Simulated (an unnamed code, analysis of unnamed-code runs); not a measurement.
# Na2WO4 (Fd-3m): W_Na, q = +3, part 2 of 2

How does the lattice of Na2WO4 (Fd-3m) respond to W_Na at charge +3, and which states lie at the filling edge? The model is a cell of 56 host atoms with 1 Na taken out and 1 W put in.

unnamed code; plane-wave PAW DFT, PBEsol; relaxation and single points of a defect supercell at fixed charge in a uniform background.

So far: The starting structure; Relaxing the atoms, PBEsol.

**2. Relaxing the atoms, PBEsol (continued)**

Level of this step: plane-wave PAW DFT, PBEsol; relaxation of all atoms of a defect supercell at fixed charge in a uniform background; PAW set soft_1 (unnamed code).

Relaxation path:

| step | energy less that of the first step (eV) | largest force component (eV/Å) |
| --- | --- | --- |
| 1 | 0.0000 | 5.6818 |
| 2 | -4.9392 | 2.7636 |
| 3 | -6.5388 | 0.8407 |
| 4 | -6.7334 | 0.3821 |
| 5 | -6.8196 | 0.0353 |
| 6 | -6.8232 | 0.0197 |
| 7 | -6.8241 | 0.0162 |
| 8 | -6.8157 | 0.1505 |
| 9 | -6.8246 | 0.0229 |
| 10 | -6.8024 | 0.2048 |
| 11 | -6.8252 | 0.0286 |
| 12 | -6.8260 | 0.0366 |
| 13 | -6.8268 | 0.0322 |
| 14 | -6.8012 | 0.2582 |
| 15 | -6.8279 | 0.0363 |
| 16 | -6.8277 | 0.0792 |
| 17 | -6.8287 | 0.0229 |
| 18 | -6.8288 | 0.0230 |
| 19 | -6.8289 | 0.0067 |
| 20 | -6.8289 | 0.0067 |

Relaxation steps 8, 10, 14, 16 were tried and not accepted.

The atoms that moved most (Å, from the sites as typed, ahead of the random displacement, the mean shift of all atoms taken out):

| atom | dx | dy | dz | length |
| --- | --- | --- | --- | --- |
| O29 | -0.364 | 0.042 | -0.007 | 0.366 |
| O47 | 0.364 | -0.042 | 0.007 | 0.366 |
| O28 | 0.041 | -0.363 | -0.005 | 0.365 |
| O43 | -0.041 | 0.363 | 0.005 | 0.365 |
| O39 | -0.002 | -0.003 | 0.333 | 0.333 |
| O55 | 0.002 | 0.003 | -0.333 | 0.333 |
| O25 | -0.133 | 0.118 | -0.050 | 0.185 |
| O42 | 0.133 | -0.118 | 0.050 | 0.185 |

The largest force component ends at 0.0067 eV/Å, within the tolerance of 0.01 eV/Å. The energy fell by 6.83 eV, counted from the randomly displaced start.

Neighbours of W11 at the end:

| atom | distance (Å) |
| --- | --- |
| O47 | 2.024 |
| O29 | 2.024 |
| O28 | 2.025 |
| O43 | 2.025 |
| O39 | 2.057 |
| O55 | 2.057 |
| Na8 | 3.334 |
| Na7 | 3.334 |
| Na3 | 3.335 |
| Na1 | 3.335 |
| Na15 | 3.364 |
| Na14 | 3.364 |

**3. Single point**

This run also reports how far each state near the gap is spread, and the spin density at the nuclei.

qp3_M2.point/input.yaml

```yaml
crystal:
  checkpoint: "../qp3_M2.relax_smeared.run"
  host: checkpoint
total_charge: 3
basis:
  ecutwfc: 420
  xc_grid: 2
hamiltonian:
  xc: pbesol
  pseudopotentials: { kind: paw, paw: { folder: soft_1 }, xc_functional: pbe }
kpoints:
  mp_grid: { grid: [1, 1, 1] }
magnetization:
  spin_polarized: true
  initial_magnetization: 2
  spin_locking: { lock_magnetization: hard }
scf:
  occupations: { method: fermi_dirac, width: 0.01 }
  max_iter: 60
output:
  forces: true
  eigenvalues: true
  charged_corrections:
    epsilon: 2.86
    static_epsilon: 6.1
    defect_position: [0.875, 0.375, 0.625]
  eigenstates: { localisation: true }
  populations: true
  efg: {}
  band_densities: [{ bands: [v1, v1] }, { bands: [c1, c1] }]
  write_density: true
  write_potential: true
  volumetric_format: npy
checkpoint:
  read: "../qp3_M2.relax_smeared.run"
  write: "../qp3_M2.point.run"
  compress: false
  write_wavefunctions: false
  write_every: 100000
```

The run is started by

```console
dft run input.yaml --threads 4 --pin off --max-ram 11304MiB --backend cpu --events-out ev --progress --plain --runs-dir out
```

Numbers of over 12 decimals in the logs are rounded to 6 here.

Output:

```text
[...]
Warning: the atoms were moved onto the symmetric positions of the space group found under crystal.symmetry.tolerance 1.0e-5 (fractional; [...]
Warning: checkpoint.read: the run can stay near the saved state's solution: 50 site(s) moved relative to the saved geometry (max |Δs| = 6.494e-6 fractional); [...]
crystal.checkpoint: the structure is that of <dir>, a `relax` run, at its step 20: its result, under pbesol at a charge of 3 e; 56 atoms read, 0 with a starting moment; crystal.structure_sha256 for this input is
W: output.efg is read without spin–orbit coupling, which moves field gradients at and beside such atoms by some per cent and up to a factor of two; PAW files take it under magnetization.noncollinear and magnetization.spin_orbit
[...]
Crystal: 56 atoms, lattice volume = 755.765 Å³
Basis set: ecut = 420 eV, 14771 PW (Γ), exchange–correlation on 128×128×128 points (8 copies of the dense FFT grid, shifted against one another)
Bands: 282, of which v1, the nominal top of the filled ones, is band 225 counted from 1 (224 counted from 0)
Symmetry: 2 space group operations
[...]
k-points: 1
[...]
Starting moments: Σ|m| = 2 μB on 56 of 56 sites; this step starts from the density that it was given
[...]
SCF iter   1: F=—  HF=-132461.758716 eV  |F-HF|=—  |Δ(HF+E_count)|=         —  Δρ=1.12e-6 (↑1.12e-6 ↓1.08e-6)  dr2=1.34e-8  dr2_m=4.71e-9  M=2.000 μB ∫|m|=2.137 μB  β_m=0.30  ethr=2.69e-7  ⟨swp⟩=5.0  Hψ=3340  notcnv=0
eigensolver tolerance schedule: the retry pair's looser diagonalisation over-reported the residual by 89992.26 of it (diagonalisation noise at an unbounded share of the residual, at the tolerance the schedule requests for it); [...]
[...]
spin=Collinear: Resta preconditioning applied to the charge; magnetization (m = ρ↑ − ρ↓) channel mixes plain (no charge-response kernel on spin).
SCF iter   2: F=—  HF=-132461.760445 eV  |F-HF|=—  |Δ(HF+E_count)|=   1.73e-3  Δρ=6.91e-7 (↑6.91e-7 ↓6.72e-7)  dr2=2.86e-9  dr2_m=2.29e-9  M=2.000 μB ∫|m|=2.137 μB  β_m=0.31  ethr=2.99e-12  ⟨swp⟩=7.0  Hψ=4025  notcnv=0
SCF iter   3: F=-132461.760445 eV  HF=-132461.760445 eV  |F-HF|=1.08e-9  |Δ(HF+E_count)|=  8.44e-10  Δρ=4.54e-7 (↑4.54e-7 ↓4.39e-7)  dr2=5.97e-10  dr2_m=1.15e-9  M=2.000 μB ∫|m|=2.137 μB  ethr=1.00e-12  ⟨swp⟩=6.0  Hψ=2225  notcnv=0
SCF 1 converged in 3 iterations: F = -132461.760445 eV  dr2 = 5.97e-10
[...]
SCF converged after 3 iterations
Magnetization: 2.0000 μB (226.0000 up, 224.0000 down)
Absolute magnetization: 2.1465 μB (∫|ρ↑−ρ↓|, with the PAW one-centre terms)
[...]
Per-site moments (μB) at R_I (Å): [(0.000163905, 0.952138), (0.000122112, 0.968720), (0.000163905, 0.952138), [... 53 left out ...]
Free energy (F): -132461.760445 eV
[...]
Internal energy: -132461.758596 eV  (E = F + TS)
E sigma→0 (E₀):  -132461.759521 eV
Entropy (-TS):   -0.001849 eV (-0.033 meV/atom)
Fermi energy:    7.457674 (↑ 7.457674, ↓ 6.411832) eV
[...]
--- Forces (eV/Å), atoms counted from 1 ---
  atom   1  Na     0.00004070     0.00046448     0.00092037
  atom   2  Na     0.00036487    -0.00024488     0.00036396
  atom   3  Na    -0.00004070    -0.00046448    -0.00092037
  [... 3 atoms left out ...]
  atom   7  Na    -0.00041774    -0.00075549    -0.00058031
  atom   8  Na     0.00041774     0.00075549     0.00058031
  [... 2 atoms left out ...]
  atom  11  W      0.00000000     0.00000000     0.00000000
  [... 16 atoms left out ...]
  atom  28  O      0.00177263    -0.00127239    -0.00329587
  atom  29  O      0.00221495    -0.00335651     0.00345518
  [... 9 atoms left out ...]
  atom  39  O      0.00222996     0.00259759     0.00281327
  [... 3 atoms left out ...]
  atom  43  O     -0.00177263     0.00127239     0.00329587
  [... 3 atoms left out ...]
  atom  47  O     -0.00221495     0.00335651    -0.00345518
  [... 7 atoms left out ...]
  atom  55  O     -0.00222996    -0.00259759    -0.00281327
  [... 1 atom left out ...]
  max |Σ_I F_I| component: 4.12e-18 eV/Å
--- PAW observables at the nuclei: V_zz in 10²¹ V/m², potentials from the cell's mean, atoms counted from 1 ---
  [... 4 lines on atoms farther from the defect left out ...]
  atom   3  Na V_zz =    +0.762997   η = 0.8579   by run symmetry: allowed
            electrostatic potential = -980.248400 V   contact ρ = 5894.852195 e/Å³   contact ρ_s (e/Å³): all electrons -0.000040, valence -0.000032
  [... 6 lines on atoms farther from the defect left out ...]
  atom   7  Na V_zz =    +0.761004   η = 0.8642   by run symmetry: allowed
[...]
atom   8  Na V_zz =    +0.761004   η = 0.8642   by run symmetry: allowed
[...]
atom  11  W  V_zz =   +23.058184   η = 0.2304   by run symmetry: allowed
[...]
atom  28  O  V_zz =    +4.960354   η = 0.2443   by run symmetry: allowed
[...]
atom  29  O  V_zz =    +4.951353   η = 0.2415   by run symmetry: allowed
[...]
atom  39  O  V_zz =    +5.225672   η = 0.2287   by run symmetry: allowed
[...]
atom  43  O  V_zz =    +4.960354   η = 0.2443   by run symmetry: allowed
[...]
atom  47  O  V_zz =    +4.951353   η = 0.2415   by run symmetry: allowed
[...]
atom  55  O  V_zz =    +5.225672   η = 0.2287   by run symmetry: allowed
[...]
--- Charged-cell corrections in eV (Makov–Payne, q = +3.000 e, ε = 2.860 of the electrons, 6.100 with the ions) ---
[...]
E_corr1          = +7.057337  (monopole, q²α_M/2εL)
  F Makov-Payne    = n/a  (the rows are of the electrons' constant alone; dft place-levels tells what screens the charge)
[...]
--- Band table (eV) ---
[...]
--- Löwdin populations: 56 sites ---
  site symbol       q [e]    m [muB]
     0     Na      8.2563     0.0019
     1     Na      8.2606     0.0003
     2     Na      8.2563     0.0019
  [... 3 atoms left out ...]
     6     Na      8.2562     0.0019
     7     Na      8.2562     0.0019
  [... 2 atoms left out ...]
    10      W     12.4851     1.5375
  [... 16 atoms left out ...]
    27      O      6.6920     0.0080
    28      O      6.6922     0.0079
  [... 9 atoms left out ...]
    38      O      6.6926     0.0141
  [... 3 atoms left out ...]
    42      O      6.6920     0.0080
  [... 3 atoms left out ...]
    46      O      6.6922     0.0079
  [... 7 atoms left out ...]
    54      O      6.6926     0.0141
  [... 1 atom left out ...]
  spilling = 0.004525 (of n_electrons = 450.000000)
--- Band densities, each state counted as filled ---
  window                                       electrons  max residual (eV)  cut levels
  bands: [v1, v1]                    1.000000 + 1.000000             1.4e-4           0
  bands: [c1, c1]                    1.000000 + 1.000000             1.3e-4           0
```

The job ended after 19 s (4 threads of Arm Neoverse V1, shared host; peak memory 1.4 GiB; 66 s of CPU time).

States next to the filling edge at the first k-point, on the run's own zero (eigenstates.tsv). The participation number counts the atoms that a state is spread over, of 56; bands count from 0.

| spin | band | energy (eV) | occupation | participation | largest share on | share |
| --- | --- | --- | --- | --- | --- | --- |
| down | 218 | 4.684 | 1.00 | 9.1 | O38 | 0.21 |
| down | 219 | 4.714 | 1.00 | 8.5 | O30 | 0.17 |
| down | 220 | 4.737 | 1.00 | 10.2 | O30 | 0.15 |
| down | 221 | 4.755 | 1.00 | 9.3 | O34 | 0.16 |
| down | 222 | 4.782 | 1.00 | 9.7 | O34 | 0.15 |
| down | 223 | 4.835 | 1.00 | 7.3 | O26 | 0.15 |
| down | 224 | 7.988 | 0.00 | 4.0 | W11 | 0.48 |
| down | 225 | 8.331 | 0.00 | 3.7 | W11 | 0.51 |
| down | 226 | 8.401 | 0.00 | 4.8 | W11 | 0.44 |
| down | 227 | 9.256 | 0.00 | 13.1 | W17 | 0.12 |
| down | 228 | 9.319 | 0.00 | 19.7 | W20 | 0.08 |
| up | 220 | 4.732 | 1.00 | 10.1 | O30 | 0.15 |
| up | 221 | 4.753 | 1.00 | 9.3 | O34 | 0.16 |
| up | 222 | 4.779 | 1.00 | 9.5 | O34 | 0.16 |
| up | 223 | 4.835 | 1.00 | 7.3 | O26 | 0.15 |
| up | 224 | 7.121 | 1.00 | 3.0 | W11 | 0.57 |
| up | 225 | 7.418 | 0.98 | 3.4 | W11 | 0.53 |
| up | 226 | 7.497 | 0.02 | 3.5 | W11 | 0.52 |
| up | 227 | 9.155 | 0.00 | 13.0 | W17 | 0.12 |
| up | 228 | 9.222 | 0.00 | 18.0 | W11 | 0.11 |
| up | 229 | 9.316 | 0.00 | 24.0 | W19 | 0.11 |
| up | 230 | 9.526 | 0.00 | 11.7 | W17 | 0.14 |

Under PBEsol at the zone centre alone, the highest filled state is spin up, spread over 3 of 56 atoms, and the lowest empty one, 0.08 eV above it, is spin up, spread over 4 of 56 atoms.

Valence electrons by atom (Löwdin), nearest atoms first, with the excess over far atoms of the same element, which can also hold differences between inequivalent host sites (the log counts sites from 0):

| atom | distance from the centre (Å) | electrons | excess |
| --- | --- | --- | --- |
| W11 | 0.01 | 12.485 | 0.263 |
| O47 | 2.02 | 6.692 | 0.008 |
| O28 | 2.02 | 6.692 | 0.008 |
| O43 | 2.03 | 6.692 | 0.008 |
| O29 | 2.03 | 6.692 | 0.008 |
| O55 | 2.05 | 6.693 | 0.009 |
| O39 | 2.06 | 6.693 | 0.009 |
| Na3 | 3.33 | 8.256 | -0.001 |

The largest moments in the atoms' spheres: W11 0.78, W19 0.02, W22 0.02, W20 0.01, W21 0.01, W17 0.01 μB.

Isotropic hyperfine couplings from the contact spin densities (Fermi contact term with core polarisation, no dipolar part), the largest:

| atom | isotope | distance from the centre (Å) | contact spin density (e/Å³) | A (MHz) |
| --- | --- | --- | --- | --- |
| W11 | 183W | 0.01 | -4.42 | -61.7 |
| W17 | 183W | 3.62 | 0.770 | 10.7 |
| W24 | 183W | 3.61 | 0.770 | 10.7 |
| W20 | 183W | 3.62 | 0.740 | 10.3 |
| W21 | 183W | 3.62 | 0.740 | 10.3 |
| W19 | 183W | 3.64 | 0.185 | 2.6 |
| W22 | 183W | 3.64 | 0.185 | 2.6 |
| O29 | 17O | 2.03 | 0.0545 | -2.4 |
| O47 | 17O | 2.02 | 0.0545 | -2.4 |
| O28 | 17O | 2.02 | 0.0515 | -2.3 |

Spin density in the ac plane at fractional y = 0.375, through the centre, with atoms of Na and W and O within 0.45 Å of it.

Ten even steps from '_' (-0.02 e/Å³) to '@' (0.39 e/Å³), each cell a mean:
```
____________________________________________________
____________________________________________________
____________________________________________..______
____________________________________________________
____________________________________________________
________________________________________....____..__
______________________________________..--++::::--::
________________________________..____..==@@**++##--
________________________________....____..==++++==..
..__....________________________________::++****%%--
..______________________________________::**====%%==
..______________________________________........::::
____________________________________________________
____________________________________________________
____________________________________________....____
____________________________________________________
____________________________________________________
____________________________________________________
____________________________________________________
____________________________________________________
____________________________________________________
____________________________________________________
____________________________________________________
____________________________________________________
```
Columns run along a (9.1 Å), rows up along c (9.1 Å). Atoms in or near the plane, at fractional coordinates: Na at (0.13, 0.36), Na at (0.62, 0.88), Na at (0.38, 0.12), W at (0.88, 0.62), O at (0.10, 0.64), O at (0.65, 0.15), O at (0.35, 0.85), O at (0.86, 0.40), O at (0.11, 0.10), O at (0.65, 0.61), O at (0.40, 0.39), O at (0.89, 0.85).

Valence density in the ac plane at fractional y = 0.375, through the centre, with atoms of Na and W and O within 0.45 Å of it. It is the smooth field of the valence electrons, not physical close to the nuclei.

Values in e/Å³, 13 rows by 16 columns, each cell a mean:
```
 0  0  0  0  0  1  0  0  0  2  3  0  0  0  1  0
 0  0  0  0  1  5  3  0  0  9 11  1  0  2  5  1
 0  0  0  0  1  3  2  0  0  1  1  0  0  1  3  1
 0  1  1  0  0  0  0  0  0  0  0  0  0  1  1  1
 1  6  3  0  0  0  0  0  0  1  5  2  1  4  5  2
 1  2  1  0  0  0  0  0  0  1  3  2  1  3  4  1
 0  0  0  0  0  0  1  1  0  0  0  0  0  1  1  0
 0  3  7  1  0  2  6  2  0  0  0  0  1  4  4  1
 0  4 11  1  0  1  3  1  0  0  0  0  0  2  2  0
 0  0  0  0  0  0  0  0  0  0  0  0  0  0  0  0
 0  1  1  0  0  3  5  0  0  2  5  2  0  0  0  0
 1  5  4  0  0  7 12  1  0  1  4  1  0  0  0  0
 1  2  1  0  0  0  0  0  0  0  0  0  0  0  0  0
```
Columns run along a (9.1 Å), rows up along c (9.1 Å). Atoms in or near the plane, at fractional coordinates: Na at (0.13, 0.36), Na at (0.62, 0.88), Na at (0.38, 0.12), W at (0.88, 0.62), O at (0.10, 0.64), O at (0.65, 0.15), O at (0.35, 0.85), O at (0.86, 0.40), O at (0.11, 0.10), O at (0.65, 0.61), O at (0.40, 0.39), O at (0.89, 0.85).

Electrostatic potential energy in the ac plane at fractional y = 0.375, through the centre, with atoms of Na and W and O within 0.45 Å of it. With pseudopotentials it is smooth inside the atoms' cores, unlike the true potential.

Ten even steps from '0' (-44 eV) to '9' (11 eV), each cell a mean:
```
78899999999999877899999987
88999999768999620389998778
99999997313899500079973238
99999986202799720389962027
99998887435999877899984359
99998777889999999999987789
98778777899999999999864468
85236888999999996578620025
73015899999999962137400004
85237999999988862137510014
89889999999887775478742247
99999999999877789999976678
99989999986777789999975689
98634899941268889999831269
97100589830169999999831269
97200589964589999988864589
98634899999999999987788999
99988999999999999987789999
99999999888999996678889999
99779999622699962148899999
95225998300289951148999999
84114998400389984479999999
86337999855799999999999988
78899999999999999999999987
```
Columns run along a (9.1 Å; values clipped at the 3rd and 97th percentile), rows up along c (9.1 Å). Atoms in or near the plane, at fractional coordinates: Na at (0.13, 0.36), Na at (0.62, 0.88), Na at (0.38, 0.12), W at (0.88, 0.62), O at (0.10, 0.64), O at (0.65, 0.15), O at (0.35, 0.85), O at (0.86, 0.40), O at (0.11, 0.10), O at (0.65, 0.61), O at (0.40, 0.39), O at (0.89, 0.85).

**4. Outcome**

```yaml
charge: +3
total_moment: 2.00 μB, locked in the input
energy_gained_in_the_first_finished_relaxation_of_this_state_as_set_up: 6.83 eV, from the randomly displaced start
largest_displacement_from_the_ideal_sites: 0.37 Å
neighbours_of_w11: O 2.02, O 2.02, O 2.02, O 2.02, O 2.06, O 2.06 Å
move_of_w11_off_its_site: 0.00 Å
highest_filled_state_at_the_first_k_point: spin up, spread over 3 of 56 atoms
lowest_empty_state_at_the_first_k_point: 0.08 eV above it, spin up, spread over 4 of 56 atoms
largest_contact_hyperfine_coupling: -62 MHz (183W, W11)
```

**Reading.** At charge +3 the cell relaxes by 6.83 eV from its start (a figure that depends in part on that start) in its first finished relaxation; after the last one (PBEsol) atoms stand up to 0.37 Å from the ideal sites; at the first k-point the highest filled state is spread over 3 of 56 atoms and the lowest empty one lies 0.08 eV above it. The energy fell by 6.829 eV from the randomly displaced start; against the sites as typed, O29 ends farthest off, by 0.37 Å, once the mean shift is taken out. Limits: sampling at the zone centre alone can move energies of charged and open-shell states by tenths of an eV or more in cells of this size; PBEsol makes the gap too small and tends to spread out bound carriers; spin–orbit coupling, which can matter with heavy atoms, is left out.

[Logs are printed without paths, hosts, clocks, repeated set-up lines and the standing remarks that a program may print on its own settings, such as how far it seeks lower states.]

[Hosts, paths, dates, database ids (printed as entryN), source tags and the programs' standing remarks are cut or masked in the printed files.]

[A defect's name tells the site on which it was built; relaxed atoms can leave that site.]

[For some hosts the program warned that the k-mesh of the response run may be too coarse for force constants and the static dielectric constant; such warnings are not shown here.]
